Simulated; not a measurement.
# Charge state 0 of P_C in SiC (P6_3mc), part 2 of 2

How does the lattice of SiC (P6_3mc) respond to P_C at charge 0, and which states lie at the filling edge? The model is a cell of 108 host atoms with 1 C taken out and 1 P put in.

Plane-wave PAW DFT, r2SCAN; relaxation and single points of a defect supercell.

So far: Set-up; Relaxing the atoms, r2SCAN.

### 2. Relaxing the atoms, r2SCAN (continued)

Level of this step: plane-wave PAW DFT, r2SCAN; relaxation of all atoms of a defect supercell; PAW set soft_1.

The steps of the relaxation:

| step | energy less that of the first step (eV) | largest force component (eV/Å) |
| --- | --- | --- |
| 1 | 0.0000 | 9.8547 |
| 2 | -6.2312 | 2.1442 |
| 3 | -7.4390 | 0.4520 |
| 4 | -7.4544 | 0.2119 |
| 5 | -7.4654 | 0.0329 |
| 6 | -7.4656 | 0.0119 |

The atoms that moved most (Å, from the sites as typed, ahead of the random displacement, the mean shift of all atoms taken out):

| atom | dx | dy | dz | length |
| --- | --- | --- | --- | --- |
| Si51 | 0.008 | -0.005 | 0.291 | 0.291 |
| Si101 | -0.004 | 0.242 | -0.090 | 0.258 |
| Si53 | -0.211 | -0.115 | -0.090 | 0.257 |
| Si89 | 0.182 | -0.106 | -0.084 | 0.227 |
| C45 | 0.006 | -0.038 | 0.052 | 0.065 |
| C93 | 0.036 | 0.013 | 0.051 | 0.064 |
| C104 | -0.013 | 0.039 | -0.046 | 0.062 |
| C56 | -0.038 | -0.003 | -0.046 | 0.059 |

The largest force component ends at 0.0119 eV/Å, within the tolerance of 0.02 eV/Å. The energy fell by 7.47 eV, counted from the randomly displaced start.

Neighbours of P59 at the end:

| atom | distance (Å) |
| --- | --- |
| Si89 | 2.137 |
| Si53 | 2.144 |
| Si101 | 2.145 |
| Si51 | 2.155 |
| C71 | 3.100 |
| C23 | 3.101 |
| C57 | 3.105 |
| C107 | 3.113 |
| C11 | 3.114 |
| C95 | 3.119 |
| C47 | 3.121 |
| C93 | 3.128 |
| C45 | 3.129 |
| C92 | 3.156 |
| C56 | 3.161 |
| C104 | 3.163 |

### 3. Single point on the relaxed structure

The relaxed structure is kept and the sampling changed to a 2×2×2 shifted mesh. This run also reports how far each state near the gap is spread, and the spin density at the nuclei.

The sampling is now a 2×2×2 shifted mesh.

Contents of q0_M1.point/input.yaml:

```yaml
crystal:
  checkpoint: "../q0_M1.relax.run"
  host: checkpoint
basis:
  ecutwfc: 500
  xc_grid: 2
hamiltonian:
  xc: r2scan
  pseudopotentials: { kind: paw, paw: { folder: soft_1 } }
kpoints:
  mp_grid: { grid: [2, 2, 2], shift: [0.5, 0.5, 0.5] }
magnetization:
  spin_polarized: true
  initial_magnetization: 1
  spin_locking: { lock_magnetization: hard }
scf:
  occupations: { method: fermi_dirac, width: 0.01 }
  max_iter: 100
output:
  forces: true
  eigenvalues: true
  charged_corrections:
    epsilon: [7.09, 7.09, 7.35]
    static_epsilon: [10.43, 10.43, 10.95]
    defect_position: [0.555556, 0.444444, 0.541528]
  eigenstates: { localisation: true }
  populations: true
  efg: {}
checkpoint:
  read: "../q0_M1.relax.run"
  write: "../q0_M1.point.run"
  compress: false
  write_wavefunctions: false
  write_every: 100000
```

Command:

```bash
> dft run input.yaml --threads 4 --pin off --max-ram 15073MiB --backend cpu --events-out ev --progress --plain --runs-dir out
```

Numbers of over 12 decimals in the logs are rounded to 6 here.

The program printed:

```text
[...]
crystal.checkpoint: the structure is that of <dir>, a `relax` run, at its step 6: its result, under r2scan at a charge of 0 e; 108 atoms read, 0 with a starting moment; crystal.structure_sha256 for this input is
[...]
Crystal: 108 atoms, lattice volume = 1116.095 Å³
Basis set: ecut = 500 eV, 28399 PW (Γ), exchange–correlation on 144×144×240 points (8 copies of the dense FFT grid, shifted against one another)
Bands: 325, of which v1, the nominal top of the filled ones, is band 217 counted from 1 (216 counted from 0)
Symmetry: 1 space group operations
[...]
k-points: 4 of 8 (time reversal used)
[...]
Stability of the state it starts from, as read at its close in the collinear treatment: not read, because the mixer in use, unlike msr1, does not test its closes by its own steps (another_mixer); its run was given moments
Starting moments: Σ|m| = 1 μB on 108 of 108 sites; this step starts from the density that it was given
[...]
SCF iter  11: F=-48636.171353 eV  HF=-48636.171353 eV  |F-HF|=2.98e-9  |Δ(HF+E_count)|=   2.16e-9  Δρ=7.20e-7 (↑7.20e-7 ↓6.81e-7)  dr2=1.70e-8  dr2_τ=6.62e-11  dr2_m=3.49e-10  M=1.000 μB ∫|m|=1.072 μB  ethr=1.50e-11  ⟨swp⟩=3.0  Hψ=5961  notcnv=0
SCF 1 converged in 11 iterations: F = -48636.171353 eV  dr2 = 1.70e-8
[...]
this state was not tested for a lower state beside it, because the mixer in use, unlike msr1, does not test its closes by its own steps (another_mixer; see scf.mixing.algorithm and scf.lower_state_search)
SCF converged after 11 iterations
Magnetization: 1.0000 μB (217.0000 up, 216.0000 down)
Absolute magnetization: 1.0754 μB (∫|ρ↑−ρ↓|, with the PAW one-centre terms)
[...]
Per-site moments (μB) at R_I (Å): [(0.00180492, 0.776217), (0.00132256, 0.772214), (0.0048675, 0.774403), [... 105 left out ...]
Free energy (F): -48636.171353 eV
[...]
Internal energy: -48636.169140 eV  (E = F + TS)
E sigma→0 (E₀):  -48636.170246 eV
Entropy (-TS):   -0.002213 eV (-0.020 meV/atom)
Fermi energy:    12.094138 (↑ 12.133463, ↓ 10.774588) eV
[...]
--- Forces (eV/Å), atoms counted from 1 ---
  atom   1  Si    -0.02515671     0.00663083     0.00012142
  atom   2  Si    -0.00694856     0.00287898     0.03660425
  [... 8 atoms left out ...]
  atom  11  C     -0.10719573     0.04094249    -0.10489468
  [... 35 atoms left out ...]
  atom  47  C     -0.00609018     0.05607016    -0.00596153
  [... 3 atoms left out ...]
  atom  51  Si    -0.02959250     0.02303787    -0.11145977
  [... 1 atom left out ...]
  atom  53  Si     0.17564469     0.00606292     0.12511473
  [... 5 atoms left out ...]
  atom  59  P     -0.00458804    -0.00467464    -0.00913956
  [... 11 atoms left out ...]
  atom  71  C     -0.06014862     0.03634087    -0.06533122
  [... 17 atoms left out ...]
  atom  89  Si     0.04995029    -0.02660701     0.02342344
  [... 5 atoms left out ...]
  atom  95  C     -0.03473940     0.01595828    -0.00304212
  [... 5 atoms left out ...]
  atom 101  Si     0.07367388    -0.15052960     0.12636581
  [... 5 atoms left out ...]
  atom 107  C     -0.09279261     0.06950590    -0.10555233
  [... 1 atom left out ...]
  max |Σ_I F_I| component: 4.33e-2 eV/Å
--- PAW observables at the nuclei: V_zz in 10²¹ V/m², potentials from the cell's mean, atoms counted from 1 ---
  [... 20 lines on atoms farther from the defect left out ...]
  atom  11  C  V_zz =    +0.620908   η = 0.8105   by run symmetry: allowed
            electrostatic potential = -418.593379 V   contact ρ = 865.643966 e/Å³   contact ρ_s (e/Å³): all electrons +0.168022, valence +0.155928
  [... 70 lines on atoms farther from the defect left out ...]
  atom  47  C  V_zz =    -0.488525   η = 0.9972   by run symmetry: allowed
[...]
atom  51  Si V_zz =    +3.152912   η = 0.0095   by run symmetry: allowed
[...]
atom  53  Si V_zz =    +2.737595   η = 0.0482   by run symmetry: allowed
[...]
atom  59  P  V_zz =    -0.179405   η = 0.6440   by run symmetry: allowed
[...]
atom  71  C  V_zz =    -0.518967   η = 0.9981   by run symmetry: allowed
[...]
atom  89  Si V_zz =    +2.472740   η = 0.0387   by run symmetry: allowed
[...]
atom  95  C  V_zz =    -0.491949   η = 0.9391   by run symmetry: allowed
[...]
atom 101  Si V_zz =    +2.745614   η = 0.0512   by run symmetry: allowed
[...]
atom 107  C  V_zz =    +0.619984   η = 0.8111   by run symmetry: allowed
[...]
--- Band table (eV; the first three rows and the last of 8) ---
[...]
[... further k-points left out ...]
--- Löwdin populations: 108 sites ---
  site symbol       q [e]    m [muB]
     0     Si      2.9344     0.0091
     1     Si      2.9320     0.0040
  [... 8 atoms left out ...]
    10      C      4.9768     0.0079
  [... 35 atoms left out ...]
    46      C      4.9770     0.0072
  [... 3 atoms left out ...]
    50     Si      3.0893     0.0479
  [... 1 atom left out ...]
    52     Si      3.0879     0.0306
  [... 5 atoms left out ...]
    58      P      5.0794     0.0226
  [... 11 atoms left out ...]
    70      C      4.9766     0.0056
  [... 17 atoms left out ...]
    88     Si      3.0890     0.0253
  [... 5 atoms left out ...]
    94      C      4.9769     0.0070
  [... 5 atoms left out ...]
   100     Si      3.0879     0.0308
  [... 5 atoms left out ...]
   106      C      4.9768     0.0078
  [... 1 atom left out ...]
  spilling = 0.010582 (of n_electrons = 433.000000)
```

Wall time 2.9 min (4 threads of Intel Xeon 6975P-C (Granite Rapids), shared host); peak memory 9.2 GiB; 11 min of CPU time.

Reading the cycles: dr2 is the Hartree energy of the density residual (eV), the measure of convergence; HF is the Harris–Foulkes estimate of the energy, which meets the free energy F at convergence.

Under r2SCAN at a 2×2×2 shifted mesh the largest force component on this structure is 0.20 eV/Å, so it isn't at rest in these settings.

States next to the filling edge at the first k-point, on the run's own zero (eigenstates.tsv). The participation number counts the atoms that a state is spread over, of 108; bands count from 0.

| spin | band | energy (eV) | occupation | participation | largest share on | share |
| --- | --- | --- | --- | --- | --- | --- |
| down | 210 | 8.753 | 1.00 | 76.2 | C34 | 0.03 |
| down | 211 | 8.897 | 1.00 | 69.7 | P59 | 0.03 |
| down | 212 | 9.004 | 1.00 | 73.3 | C79 | 0.03 |
| down | 213 | 9.028 | 1.00 | 69.5 | C93 | 0.04 |
| down | 214 | 9.113 | 1.00 | 80.0 | P59 | 0.03 |
| down | 215 | 9.242 | 1.00 | 81.5 | C57 | 0.02 |
| down | 216 | 12.222 | 0.00 | 83.6 | Si51 | 0.03 |
| down | 217 | 12.332 | 0.00 | 99.9 | Si88 | 0.02 |
| down | 218 | 12.553 | 0.00 | 88.1 | Si64 | 0.02 |
| down | 219 | 12.630 | 0.00 | 96.8 | P59 | 0.02 |
| down | 220 | 12.852 | 0.00 | 99.7 | P59 | 0.02 |
| up | 211 | 8.889 | 1.00 | 70.0 | P59 | 0.03 |
| up | 212 | 8.996 | 1.00 | 72.9 | C79 | 0.03 |
| up | 213 | 9.020 | 1.00 | 69.8 | C93 | 0.04 |
| up | 214 | 9.104 | 1.00 | 80.2 | P59 | 0.03 |
| up | 215 | 9.235 | 1.00 | 81.5 | C57 | 0.02 |
| up | 216 | 12.106 | 0.94 | 71.0 | Si51 | 0.04 |
| up | 217 | 12.301 | 0.00 | 100.4 | P59 | 0.02 |
| up | 218 | 12.504 | 0.00 | 78.5 | Si64 | 0.02 |
| up | 219 | 12.596 | 0.00 | 96.8 | P59 | 0.02 |
| up | 220 | 12.803 | 0.00 | 96.4 | P59 | 0.02 |
| up | 221 | 13.322 | 0.00 | 95.5 | P59 | 0.02 |

Valence electrons by atom (Löwdin), nearest atoms first, with the excess over far atoms of the same element, which can also hold differences between inequivalent host sites (the log counts sites from 0):

| atom | distance from the centre (Å) | electrons | excess |
| --- | --- | --- | --- |
| P59 | 0.03 | 5.079 | - |
| Si89 | 2.11 | 3.089 | 0.146 |
| Si101 | 2.14 | 3.088 | 0.145 |
| Si53 | 2.14 | 3.088 | 0.145 |
| Si51 | 2.18 | 3.089 | 0.147 |
| C95 | 3.10 | 4.977 | -0.003 |
| C47 | 3.11 | 4.977 | -0.003 |
| C107 | 3.11 | 4.977 | -0.003 |

The atoms' spheres hold 0.20 of the 1 μB, none over 0.01 μB.

Contact couplings A = (2/3) μ0 ge μB gN μN ρs / (2S h), for each element's most abundant magnetic isotope:

| atom | isotope | distance from the centre (Å) | contact spin density (e/Å³) | A (MHz) |
| --- | --- | --- | --- | --- |
| P59 | 31P | 0.03 | 0.697 | 186.9 |
| C105 | 13C | 4.35 | 0.190 | 31.6 |
| C9 | 13C | 4.35 | 0.189 | 31.5 |
| C11 | 13C | 3.11 | 0.168 | 28.0 |
| C107 | 13C | 3.11 | 0.168 | 27.9 |
| C81 | 13C | 4.36 | 0.156 | 25.9 |
| C47 | 13C | 3.11 | 0.139 | 23.1 |
| C95 | 13C | 3.10 | 0.136 | 22.7 |
| C71 | 13C | 3.11 | 0.135 | 22.5 |
| C23 | 13C | 3.12 | 0.132 | 22.0 |

From the caveats of place-levels on the r2SCAN run of this state at a 2×2×2 shifted mesh, each cut to its opening words:

- charge 0 (1 μB): its sublattices stand up to 0.0281 Å off the host's, which by the two runs' forces adds about +0.02 eV to its energy against the host's, and moves the band [...]
- charge 0 (1 μB): its moments are held at its close (magnetization.spin_locking), by a field of 0.027 eV a Bohr magneton, and its energy and levels are of the state that this [...]
- charge 0 (1 μB): flagged: stability check not made

### 4. Results

* charge: 0
* total moment: 1.00 μB, locked in the input
* energy gained in the first finished relaxation of this state as set up: 7.47 eV, from the randomly displaced start
* largest displacement from the ideal sites: 0.29 Å
* neighbours of P59: Si 2.14, Si 2.14, Si 2.14, Si 2.15, C 3.10, C 3.10, C 3.10, C 3.11, C 3.11, C 3.12, C 3.12, C 3.13, C 3.13, C 3.16 Å
* move of P59 off its site: 0.03 Å
* states at the filling edge: filled in part

At charge 0 the cell relaxes by 7.47 eV from its start (a figure that depends in part on that start) in its first finished relaxation; after the last one (r2SCAN) atoms stand up to 0.29 Å from the ideal sites. place-levels (r2SCAN) holds charge 0 at 1 μB, and puts (+1/0) at 2.42 eV and (0/−1) at 2.43 eV (with band filling) above the valence top, with a gap of 2.37 eV. The energy fell by 7.466 eV from the randomly displaced start; against the sites as typed, Si51 ends farthest off, by 0.29 Å, once the mean shift is taken out. Under r2SCAN at a 2×2×2 shifted mesh, some levels at the filling edge are filled in part, under a smearing of 0.01 eV. Under r2SCAN the spin or a carrier reads as spread out; as far as it is, those hyperfine couplings shrink as the cell grows and aren't those of a centre alone. What this leaves open: r2SCAN makes the gap too small and tends to spread out bound carriers; force components of up to 0.20 eV/Å remain in a run at the final settings.

[Logs are printed without paths, hosts, clocks, repeated set-up lines and the standing remarks that a program may print on its own settings, such as how far it seeks lower states.]

[Hosts, paths, dates, database ids (printed as entryN), source tags and the programs' standing remarks are cut or masked in the printed files.]

[A defect's name tells the site on which it was built; relaxed atoms can leave that site.]

[For some hosts the program warned that the k-mesh of the response run may be too coarse for force constants and the static dielectric constant; such warnings are not shown here.]
